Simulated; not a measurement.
# Li2Se (Fm-3m): Bi_Se, q = 0

How does the lattice of Li2Se (Fm-3m) respond to Bi_Se at charge 0, and which states lie at the filling edge? The model is a cell of 48 host atoms with 1 Se taken out and 1 Bi put in.

Main program and level: unnamed code; plane-wave PAW DFT, PBE; relaxation of all atoms of a supercell; PAW set soft_1.

### Step 1. The starting structure

The cell holds 48 atoms: 32 Li, 15 Se and 1 Bi. Its edges and angles: a = 10.404 Å, b = 10.404 Å, c = 10.404 Å, α = 109.5°, β = 109.5°, γ = 109.5°. It derives from Li2Se (space group Fm-3m). Nearest the centre at fractional (0.500, 0.250, 0.250): Bi42 at 0.00 Å, Li25 at 2.60 Å, Li22 at 2.60 Å, Li26 at 2.60 Å, Li11 at 2.60 Å, Li10 at 2.60 Å, Li5 at 2.60 Å, Li31 at 2.60 Å.

The host's dielectric constants go in as inputs: 4.40 for the electrons alone, 8.24 with the ions, computed on the host (DFPT, PBEsol).

The cell's shortest repeat is 10.4 Å.

Spin is on, and the cell's moment is fixed at 1 μB.

### Step 2. Geometry, PBE

Each atom starts 0.05 Å or so off its site in a random direction: a symmetric start keeps its symmetry, and would miss off-centre moves and Jahn–Teller distortions. Forces are taken at the zone centre alone. The electron count is odd, so at least one spin is unpaired; this run locks the moment at 1 μB.

q0_M1.relax/input.yaml reads:

```yaml
crystal:
  lattice:
    - [-6.00652485, 6.00652485, 6.00652485]
    - [6.00652485, -6.00652485, 6.00652485]
    - [6.00652485, 6.00652485, -6.00652485]
  atoms:
    - { symbol: Li, position: [0.0, 0.0, 0.25] }
    - { symbol: Li, position: [0.0, 0.25, 0.0] }
    - { symbol: Li, position: [0.0, 0.5, 0.75] }
    - { symbol: Li, position: [0.0, 0.75, 0.5] }
    - { symbol: Li, position: [0.25, 0.0, 0.0] }
    - { symbol: Li, position: [0.25, 0.25, 0.75] }
    - { symbol: Li, position: [0.25, 0.5, 0.5] }
    - { symbol: Li, position: [0.25, 0.75, 0.25] }
    - { symbol: Li, position: [0.5, 0.0, 0.75] }
    - { symbol: Li, position: [0.5, 0.25, 0.5] }
    - { symbol: Li, position: [0.5, 0.5, 0.25] }
    - { symbol: Li, position: [0.5, 0.75, 0.0] }
    - { symbol: Li, position: [0.75, 0.0, 0.5] }
    - { symbol: Li, position: [0.75, 0.25, 0.25] }
    - { symbol: Li, position: [0.75, 0.5, 0.0] }
    - { symbol: Li, position: [0.75, 0.75, 0.75] }
    - { symbol: Li, position: [0.0, 0.0, 0.75] }
    - { symbol: Li, position: [0.0, 0.25, 0.5] }
    - { symbol: Li, position: [0.0, 0.5, 0.25] }
    - { symbol: Li, position: [0.0, 0.75, 0.0] }
    - { symbol: Li, position: [0.25, 0.0, 0.5] }
    - { symbol: Li, position: [0.25, 0.25, 0.25] }
    - { symbol: Li, position: [0.25, 0.5, 0.0] }
    - { symbol: Li, position: [0.25, 0.75, 0.75] }
    - { symbol: Li, position: [0.5, 0.0, 0.25] }
    - { symbol: Li, position: [0.5, 0.25, 0.0] }
    - { symbol: Li, position: [0.5, 0.5, 0.75] }
    - { symbol: Li, position: [0.5, 0.75, 0.5] }
    - { symbol: Li, position: [0.75, 0.0, 0.0] }
    - { symbol: Li, position: [0.75, 0.25, 0.75] }
    - { symbol: Li, position: [0.75, 0.5, 0.5] }
    - { symbol: Li, position: [0.75, 0.75, 0.25] }
    - { symbol: Se, position: [0.0, 0.0, 0.0] }
    - { symbol: Se, position: [0.0, 0.25, 0.75] }
    - { symbol: Se, position: [0.0, 0.5, 0.5] }
    - { symbol: Se, position: [0.0, 0.75, 0.25] }
    - { symbol: Se, position: [0.25, 0.0, 0.75] }
    - { symbol: Se, position: [0.25, 0.25, 0.5] }
    - { symbol: Se, position: [0.25, 0.5, 0.25] }
    - { symbol: Se, position: [0.25, 0.75, 0.0] }
    - { symbol: Se, position: [0.5, 0.0, 0.5] }
    - { symbol: Se, position: [0.5, 0.25, 0.25] }
    - { symbol: Se, position: [0.5, 0.5, 0.0] }
    - { symbol: Se, position: [0.5, 0.75, 0.75] }
    - { symbol: Se, position: [0.75, 0.0, 0.25] }
    - { symbol: Se, position: [0.75, 0.25, 0.0] }
    - { symbol: Se, position: [0.75, 0.5, 0.75] }
    - { symbol: Se, position: [0.75, 0.75, 0.5] }
  supercell: [1, 1, 1]
  defects: [{ substitution: { at: 41, symbol: Bi } }]
basis:
  ecutwfc: 420
  xc_grid: 2
hamiltonian:
  xc: pbe
  pseudopotentials: { kind: paw, paw: { folder: soft_1 } }
kpoints:
  mp_grid: { grid: [1, 1, 1] }
magnetization:
  spin_polarized: true
  initial_magnetization: 1
  spin_locking: { lock_magnetization: hard }
scf:
  occupations: { method: fixed }
  max_iter: 80
output:
  forces: true
  charged_corrections:
    epsilon: 4.4
    static_epsilon: 8.24
    defect_position: [0.5, 0.25, 0.25]
relax:
  f_tol: 0.02
  max_steps: 60
  random_displacement: { amplitude: 0.05, seed: 6281 }
checkpoint:
  write: "../q0_M1.relax.run"
  compress: false
  write_wavefunctions: true
  write_every: 100000
```

Run with:

```sh
$ dft run input.yaml --threads 8 --pin off --max-ram 17899MiB --backend cpu --events-out ev --progress --plain --runs-dir out
```

Numbers of over 12 decimals in the logs are rounded to 6 here.

The log of the run:

```text
[... repeated set-up lines and file paths are left out, and long positions are rounded to six places ...]
Engine: dft, x86_64-unknown-linux-gnu
Pseudopotentials: kind: paw
Pseudopotential: Li, paw, valence charge 3, recommended cutoff 420 eV (normal), soft_1/Li.paw
Pseudopotential: Se, paw, valence charge 16, recommended cutoff 420 eV (normal), soft_1/Se.paw
Pseudopotential: Bi, paw, valence charge 15, recommended cutoff 420 eV (normal), soft_1/Bi.paw
Functional definition: PBE
  parameter kappa = 0.804
  parameter beta = 0.066725
  exchange = pbe_x(kappa = kappa, mu = beta*pi^2/3)
  correlation = pbe_c(beta = beta)
Crystal: 48 atoms, lattice volume = 866.822 Å³
Basis set: ecut = 420 eV, 16949 PW (Γ), exchange–correlation on 144×144×144 points (8 copies of the dense FFT grid, shifted against one another)
Bands: 224, of which v1, the nominal top of the filled ones, is band 176 counted from 1 (175 counted from 0)
Symmetry: 1 space group operations
k-points: 1
Non-local potential: Li, projectors of the file, l = 0: 3, l = 1: 2, l = 2: 1
Non-local potential: Se, projectors of the file, l = 0: 2, l = 1: 2, l = 2: 3, l = 3: 1
Non-local potential: Bi, projectors of the file, l = 0: 2, l = 1: 2, l = 2: 2, l = 3: 1
PAW form: soft (Blöchl's): semilocal exchange-correlation on the pseudo side does not see the compensation charge
PAW one-centre angular grid: Li, 110 points (default); XC on 96 Gauss nodes
PAW one-centre angular grid: Se, 590 points (default); XC on 64 Gauss nodes
PAW one-centre angular grid: Bi, 590 points (default); XC on 64 Gauss nodes
Initial density: superposition of atomic densities (chi_scale 0.1, normalization cell, long waves kept (reshape's long-wave potential 0.14 eV rms))
Starting moments: Σ|m| = 1 μB on 48 of 48 sites
Initial wavefunctions: pseudopotential atomic-orbital guess
Functional: x = pbe(κ = 0.804, μ = 0.219515), c = pbe(β = 0.066725)
SCF iter   1: F=—  HF=-101043.115318 eV  |F-HF|=—  |Δ(HF+E_count)|=         —  Δρ=1.82e-2 (↑1.55e-2 ↓1.82e-2)  dr2=1.24e1  dr2_m=5.13e-2  M=1.000 μB ∫|m|=1.013 μB  β_m=0.30  ethr=3.10e-3  ⟨swp⟩=5.0  Hψ=1232  notcnv=0  defer=88
preconditioner: auto → Resta (q_TF=auto, 2.347 Å⁻¹)  ε∞=3.0  [insulator: Δε(μ)=0.016 eV  Ē_g=10.081 eV  n_scr=200 (ndim 8)  ℏωp=14.2 eV  f_vac=0.000  ε∞_Penn≈3.0]
spin=Collinear: Resta preconditioning applied to the charge; magnetization (m = ρ↑ − ρ↓) channel mixes plain (no charge-response kernel on spin).
SCF iter   2: F=—  HF=-101041.425142 eV  |F-HF|=—  |Δ(HF+E_count)|=    1.69e0  Δρ=1.28e-2 (↑1.11e-2 ↓1.28e-2)  dr2=4.97e0  dr2_m=3.23e-2  M=1.000 μB ∫|m|=1.023 μB  β_m=0.57  ethr=3.10e-3  ⟨swp⟩=3.0  Hψ=480  notcnv=0  defer=90
SCF iter   3: F=—  HF=-101041.060594 eV  |F-HF|=—  |Δ(HF+E_count)|=   3.65e-1  Δρ=5.66e-3 (↑3.05e-3 ↓5.66e-3)  dr2=8.93e-1  dr2_m=4.44e-2  M=1.000 μB ∫|m|=1.082 μB  β_m=0.66  ethr=1.42e-3  ⟨swp⟩=3.0  Hψ=472  notcnv=0  defer=89
SCF iter   4: F=—  HF=-101041.104458 eV  |F-HF|=—  |Δ(HF+E_count)|=   4.39e-2  Δρ=3.87e-3 (↑1.48e-3 ↓3.87e-3)  dr2=3.92e-1  dr2_m=2.40e-2  M=1.000 μB ∫|m|=1.078 μB  β_m=0.63  ethr=2.54e-4  ⟨swp⟩=3.0  Hψ=529  notcnv=0  defer=90
SCF iter   5: F=—  HF=-101041.132086 eV  |F-HF|=—  |Δ(HF+E_count)|=   2.76e-2  Δρ=2.50e-3 (↑6.36e-4 ↓2.50e-3)  dr2=1.42e-1  dr2_m=1.13e-2  M=1.000 μB ∫|m|=1.077 μB  β_m=0.73  ethr=1.12e-4  ⟨swp⟩=2.0  Hψ=413  notcnv=0  defer=93
SCF iter   6: F=—  HF=-101041.147720 eV  |F-HF|=—  |Δ(HF+E_count)|=   1.56e-2  Δρ=1.76e-3 (↑2.68e-4 ↓1.76e-3)  dr2=6.29e-2  dr2_m=6.06e-3  M=1.000 μB ∫|m|=1.083 μB  β_m=0.87  ethr=4.05e-5  ⟨swp⟩=2.0  Hψ=447  notcnv=0  defer=93
SCF iter   7: F=—  HF=-101041.153143 eV  |F-HF|=—  |Δ(HF+E_count)|=   5.42e-3  Δρ=7.04e-4 (↑9.75e-5 ↓7.04e-4)  dr2=9.94e-3  dr2_m=1.04e-3  M=1.000 μB ∫|m|=1.096 μB  β_m=0.89  ethr=1.79e-5  ⟨swp⟩=2.5  Hψ=503  notcnv=0  defer=93
SCF iter   8: F=—  HF=-101041.154090 eV  |F-HF|=—  |Δ(HF+E_count)|=   9.47e-4  Δρ=2.52e-4 (↑4.10e-5 ↓2.52e-4)  dr2=1.22e-3  dr2_m=1.36e-4  M=1.000 μB ∫|m|=1.107 μB  β_m=0.95  ethr=2.83e-6  ⟨swp⟩=2.5  Hψ=815  notcnv=0  defer=93
SCF iter   9: F=—  HF=-101041.154230 eV  |F-HF|=—  |Δ(HF+E_count)|=   1.41e-4  Δρ=9.08e-5 (↑2.72e-5 ↓9.08e-5)  dr2=1.73e-4  dr2_m=1.59e-5  M=1.000 μB ∫|m|=1.113 μB  β_m=0.92  ethr=3.47e-7  ⟨swp⟩=2.5  Hψ=764  notcnv=0  defer=93
SCF iter  10: F=—  HF=-101041.154245 eV  |F-HF|=—  |Δ(HF+E_count)|=   1.45e-5  Δρ=7.06e-5 (↑1.16e-5 ↓7.06e-5)  dr2=9.95e-5  dr2_m=1.03e-5  M=1.000 μB ∫|m|=1.113 μB  β_m=0.96  ethr=4.92e-8  ⟨swp⟩=2.5  Hψ=714  notcnv=0  defer=93
SCF iter  11: F=—  HF=-101041.154260 eV  |F-HF|=—  |Δ(HF+E_count)|=   1.51e-5  Δρ=4.17e-5 (↑7.86e-6 ↓4.17e-5)  dr2=3.49e-5  dr2_m=3.62e-6  M=1.000 μB ∫|m|=1.113 μB  β_m=0.98  ethr=2.83e-8  ⟨swp⟩=2.5  Hψ=720  notcnv=0  defer=93
SCF iter  12: F=—  HF=-101041.154261 eV  |F-HF|=—  |Δ(HF+E_count)|=   1.06e-6  Δρ=2.77e-5 (↑2.97e-6 ↓2.77e-5)  dr2=1.49e-5  dr2_m=1.57e-6  M=1.000 μB ∫|m|=1.112 μB  β_m=0.94  ethr=9.95e-9  ⟨swp⟩=2.5  Hψ=730  notcnv=0  defer=93
SCF iter  13: F=—  HF=-101041.154262 eV  |F-HF|=—  |Δ(HF+E_count)|=   9.65e-7  Δρ=1.51e-5 (↑1.86e-6 ↓1.51e-5)  dr2=4.61e-6  dr2_m=4.58e-7  M=1.000 μB ∫|m|=1.112 μB  β_m=0.97  ethr=2.85e-9  ⟨swp⟩=3.5  Hψ=1207  notcnv=0
SCF iter  14: F=—  HF=-101041.154262 eV  |F-HF|=—  |Δ(HF+E_count)|=   1.53e-7  Δρ=9.09e-6 (↑1.05e-6 ↓9.09e-6)  dr2=1.62e-6  dr2_m=1.69e-7  M=1.000 μB ∫|m|=1.112 μB  β_m=0.98  ethr=1.31e-9  ⟨swp⟩=3.5  Hψ=1161  notcnv=0
SCF iter  15: F=-101041.154262 eV  HF=-101041.154262 eV  |F-HF|=6.11e-8  |Δ(HF+E_count)|=   7.51e-8  Δρ=2.57e-6 (↑5.16e-7 ↓2.57e-6)  dr2=1.27e-7  dr2_m=1.38e-8  M=1.000 μB ∫|m|=1.112 μB  ethr=4.61e-10  ⟨swp⟩=3.5  Hψ=1163  notcnv=0
SCF 1 converged in 15 iterations: F = -101041.154262 eV  dr2 = 1.27e-7
  greatest PAW one-centre occupation: 1.000 electrons in one spin orbital (limit 2), on the Se atom at site 39 (counted from 0), in its partial waves of l = 2
relax step   1: F+E_penalty+E_count = -101041.15426222 eV  Δ(F+E_penalty+E_count) = +0.000e0 eV  max|allowed force component| = 5.030e-1 eV/Å  Δτ_max = 0.0000 Å  (15 SCF iters, dr2 threshold 1.00e-5 eV, accepted)
[...]
relax step   2: F+E_penalty+E_count = -101041.61082795 eV  Δ(F+E_penalty+E_count) = -4.566e-1 eV  max|allowed force component| = 1.507e-1 eV/Å  Δτ_max = 0.1998 Å  (6 SCF iters, dr2 threshold 1.58e-5 eV, accepted)
relax step   3: F+E_penalty+E_count = -101041.53052495 eV  Δ(F+E_penalty+E_count) = +8.030e-2 eV  max|allowed force component| = 2.640e-1 eV/Å  Δτ_max = 0.1781 Å  (8 SCF iters, dr2 threshold 1.42e-6 eV, rejected (line search))
relax step   4: F+E_penalty+E_count = -101041.66412493 eV  Δ(F+E_penalty+E_count) = -5.330e-2 eV  max|allowed force component| = 4.436e-2 eV/Å  Δτ_max = 0.0573 Å  (10 SCF iters, accepted)
relax step   5: F+E_penalty+E_count = -101041.66196767 eV  Δ(F+E_penalty+E_count) = +2.157e-3 eV  max|allowed force component| = 8.519e-2 eV/Å  Δτ_max = 0.1000 Å  (9 SCF iters, rejected (line search))
relax step   6: F+E_penalty+E_count = -101041.67528519 eV  Δ(F+E_penalty+E_count) = -1.116e-2 eV  max|allowed force component| = 2.320e-2 eV/Å  Δτ_max = 0.0485 Å  (8 SCF iters, accepted)
relax step   7: F+E_penalty+E_count = -101041.67808146 eV  Δ(F+E_penalty+E_count) = -2.796e-3 eV  max|allowed force component| = 2.979e-2 eV/Å  Δτ_max = 0.0500 Å  (9 SCF iters, accepted)
[...]
relax step   8: F+E_penalty+E_count = -101041.68058750 eV  Δ(F+E_penalty+E_count) = -2.506e-3 eV  max|allowed force component| = 5.573e-3 eV/Å  Δτ_max = 0.0170 Å  (8 SCF iters, accepted)
NSCF: frozen V_eff on 1 k-points
the band table was solved once a step of the walk had ended and its energy, with any forces and stress, was formed, with the checks that follow a solve (1984 applications of the Hamiltonian). They found nothing against the state; [...]
SCF converged after 8 iterations
Stability checked in part: among states of this total moment the steps that led to this state did not find it unstable. No probe was made; neither looks for a lower state of another moment (fixed_total_moment; see scf.lower_state_search)
Magnetization: 1.0000 μB (176.0000 up, 175.0000 down)
Absolute magnetization: 1.1106 μB (∫|ρ↑−ρ↓|, with the PAW one-centre terms)
Spin contamination: 0.0030 ħ² per cell (⟨S²⟩ above its minimum at these occupations)
Per-site moments (μB) at R_I (Å): [(0.000859317, 1.066168), (0.000841898, 1.066009), (0.000853619, 1.066158), [... 45 left out ...]
Free energy (F): -101041.680588 eV
Harris-Foulkes:  -101041.680588 eV  (|F-HF|=2.04e-10)
Internal energy: -101041.680588 eV  (E = F + TS)
E sigma→0 (E₀):  -101041.680588 eV
Fermi energy:    4.321065 (↑ 4.181093, ↓ 4.321065) eV
--- Per-component energies (eV) ---
  E_band       = -9181.616829
  E_kinetic    = 2477.817291
  E_local      = -50742.262153  (includes V_loc(G=0)·N_el)
  E_nonlocal   = -5540.076530
  E_hartree    = 25096.973244
  E_xc         = -1736.406963
  E_vxc        = -1885.937079  (∫ρ·V_xc dr)
  E_paw        = -43390.367610  (= ΣΔE_a)
  E_vpaw       = -3685.108323  (= ΣTr[D̂ρ^β])
  E_aug_tail   = 0.003471  (compensation charges beyond the density's cutoff)
  E_ewald      = -27207.361336
  E_smearing   = -0.000000  (= −TS)
  E_closure    = -0.000000  (closes the sum)
  Σ components = -101041.680588   (vs F -101041.680588, Δ=0.00e0)
--- Forces (eV/Å), atoms counted from 1 ---
  atom   1  Li    -0.00358817    -0.00106756     0.00061415
  atom   2  Li    -0.00347613     0.00230887    -0.00108915
  [... 2 atoms left out ...]
  atom   5  Li     0.00302300    -0.00139675     0.00045089
  [... 4 atoms left out ...]
  atom  10  Li    -0.00457291     0.00405648     0.00028133
  atom  11  Li    -0.00322026    -0.00447395     0.00054542
  [... 2 atoms left out ...]
  atom  14  Li     0.00385363     0.00168553    -0.00241226
  [... 7 atoms left out ...]
  atom  22  Li    -0.00326614    -0.00164362     0.00355745
  [... 2 atoms left out ...]
  atom  25  Li     0.00344971     0.00157961    -0.00070213
  atom  26  Li     0.00557278    -0.00336228    -0.00151614
  [... 4 atoms left out ...]
  atom  31  Li    -0.00195481     0.00359810     0.00095596
  [... 10 atoms left out ...]
  atom  42  Bi     0.00063364    -0.00040924    -0.00031429
  atom  43  Se    -0.00330660    -0.00258028     0.00406227
  [... 5 atoms left out ...]
  max |Σ_I F_I| component: 3.01e-5 eV/Å
--- Band table (eV) ---
  k-point 0 ↑: bands = ["-42.2227", "-42.2222", "-42.2208", "-42.2203", [... 216 left out ...] "10.9831", "11.0121", "11.0158", "11.0432"]
  k-point 0 ↓: bands = ["-42.2217", "-42.2213", "-42.2198", "-42.2193", [... 216 left out ...] "10.9851", "11.0138", "11.0175", "11.0627"]
--- Relaxed structure (8 steps of the walk, 6 accepted, 0 SCFs on fresh bases) ---
  F+E_penalty+E_count = -101041.68058750 eV   max|allowed force component| = 5.573e-3 eV/Å
  atoms:
    - { symbol: Li, position: [-0.002465, -0.003107, 0.249310] }
    - { symbol: Li, position: [-0.002346, 0.248862, -0.002679] }
    [... 2 atoms left out ...]
    - { symbol: Li, position: [0.227774, -0.012734, -0.012292] }
    [... 4 atoms left out ...]
    - { symbol: Li, position: [0.499651, 0.239850, 0.511982] }
    - { symbol: Li, position: [0.500024, 0.511681, 0.240379] }
    [... 2 atoms left out ...]
    - { symbol: Li, position: [0.771817, 0.259397, 0.259583] }
    [... 7 atoms left out ...]
    - { symbol: Li, position: [0.227684, 0.239448, 0.240178] }
    [... 2 atoms left out ...]
    - { symbol: Li, position: [0.499712, -0.012753, 0.259548] }
    - { symbol: Li, position: [0.499954, 0.259099, -0.012259] }
    [... 4 atoms left out ...]
    - { symbol: Li, position: [0.771563, 0.511504, 0.511873] }
    [... 10 atoms left out ...]
    - { symbol: Bi, position: [0.499707, 0.249350, 0.249790] }
    - { symbol: Se, position: [0.499813, 0.506004, -0.006500] }
    [... 5 atoms left out ...]
```

The job ended after 34 s (8 threads of Intel Xeon at 2.60GHz (Ice Lake), shared host; peak memory 1.6 GiB; 3.9 min of CPU time).

Step by step:

| step | energy less that of the first step (eV) | largest force component (eV/Å) |
| --- | --- | --- |
| 1 | 0.0000 | 0.5030 |
| 2 | -0.4566 | 0.1507 |
| 3 | -0.3763 | 0.2640 |
| 4 | -0.5099 | 0.0444 |
| 5 | -0.5077 | 0.0852 |
| 6 | -0.5210 | 0.0232 |
| 7 | -0.5238 | 0.0298 |
| 8 | -0.5263 | 0.0056 |

Relaxation steps 3, 5 were tried and not accepted.

The atoms that moved most (Å, from the sites as typed, ahead of the random displacement, the mean shift of all atoms taken out):

| atom | dx | dy | dz | length |
| --- | --- | --- | --- | --- |
| Li22 | 0.014 | -0.131 | -0.135 | 0.188 |
| Li14 | -0.014 | 0.131 | 0.134 | 0.188 |
| Li5 | -0.014 | -0.132 | -0.132 | 0.188 |
| Li25 | -0.015 | 0.131 | -0.132 | 0.186 |
| Li26 | -0.016 | -0.130 | 0.132 | 0.186 |
| Li31 | 0.014 | 0.130 | 0.131 | 0.185 |
| Li11 | 0.015 | -0.129 | 0.132 | 0.185 |
| Li10 | 0.016 | 0.130 | -0.131 | 0.185 |

The largest force component ends at 0.0056 eV/Å, within the tolerance of 0.02 eV/Å. The energy fell by 0.53 eV, counted from the randomly displaced start.

Neighbours of Bi42 at the end:

| atom | distance (Å) |
| --- | --- |
| Li11 | 2.762 |
| Li25 | 2.762 |
| Li31 | 2.762 |
| Li10 | 2.762 |
| Li5 | 2.762 |
| Li26 | 2.763 |
| Li14 | 2.764 |
| Li22 | 2.764 |

### Step 3. A series in cutoff

q0_M1.e250/input.yaml reads:

```yaml
crystal:
  checkpoint: "../q0_M1.relax.run"
  host: checkpoint
basis:
  ecutwfc: 250
  xc_grid: 2
hamiltonian:
  xc: pbe
  pseudopotentials: { kind: paw, paw: { folder: soft_1 } }
kpoints:
  mp_grid: { grid: [1, 1, 1], shift: [0.25, 0.25, 0.25] }
magnetization:
  spin_polarized: true
  initial_magnetization: 1
  spin_locking: { lock_magnetization: hard }
scf:
  occupations: { method: fixed }
  max_iter: 80
output:
  forces: true
  charged_corrections:
    epsilon: 4.4
    static_epsilon: 8.24
    defect_position: [0.5, 0.25, 0.25]
  eigenvalues: true
checkpoint:
  write: "../q0_M1.e250.run"
  compress: false
  write_wavefunctions: false
  write_every: 100000
```

Single points on the same structure, on Intel Xeon at 2.60GHz (Ice Lake), shared host:

| setting | threads | energy less the last (eV) | largest force (eV/Å) | SCF cycles | time | peak memory (GiB) |
| --- | --- | --- | --- | --- | --- | --- |
| ecutwfc 250 | 8 | 8.5753 | 0.034 | 10 | 5.6 s | 1.3 |
| ecutwfc 300 | 8 | 0.6324 | 0.029 | 10 | 6.5 s | 1.6 |
| ecutwfc 350 | 8 | 0.0349 | 0.027 | 10 | 8.1 s | 1.9 |
| ecutwfc 420 | 8 | 0.0101 | 0.027 | 10 | 10 s | 2.3 |
| ecutwfc 500 | 8 | 0.0043 | 0.027 | 10 | 12 s | 2.9 |
| ecutwfc 600 | 8 | 0.0016 | 0.027 | 10 | 17 s | 3.7 |
| ecutwfc 750 | 8 | 0.0000 | 0.027 | 10 | 22 s | 4.8 |

### Step 4. Summary of results

```
charge                                                                 : 0
total moment                                                           : 1.00 μB, locked in the input
energy gained in the first finished relaxation of this state as set up : 0.53 eV, from the randomly displaced start
largest displacement from the ideal sites                              : 0.19 Å
neighbours of Bi42                                                     : Li 2.76, Li 2.76, Li 2.76, Li 2.76, Li 2.76, Li 2.76, Li 2.76, Li 2.76 Å
move of Bi42 off its site                                              : 0.00 Å
```

At charge 0 the cell relaxes by 0.53 eV from its start (a figure that depends in part on that start) in its first finished relaxation; after the last one (PBE) atoms stand up to 0.19 Å from the ideal sites. The energy fell by 0.526 eV from the randomly displaced start; against the sites as typed, Li22 ends farthest off, by 0.19 Å, once the mean shift is taken out. The character of the states at the filling edge was not obtained, because no run with that analysis finished for this charge. Limits: sampling at the zone centre alone can move energies of charged and open-shell states by tenths of an eV or more in cells of this size; PBE makes the gap too small and tends to spread out bound carriers; spin–orbit coupling, which can matter with heavy atoms, is left out.

[Logs are printed without paths, hosts, clocks, repeated set-up lines and the standing remarks that a program may print on its own settings, such as how far it seeks lower states.]

[Hosts, paths, dates, database ids (printed as entryN), source tags and the programs' standing remarks are cut or masked in the printed files.]

[A defect's name tells the site on which it was built; relaxed atoms can leave that site.]

[For some hosts the program warned that the k-mesh of the response run may be too coarse for force constants and the static dielectric constant; such warnings are not shown here.]
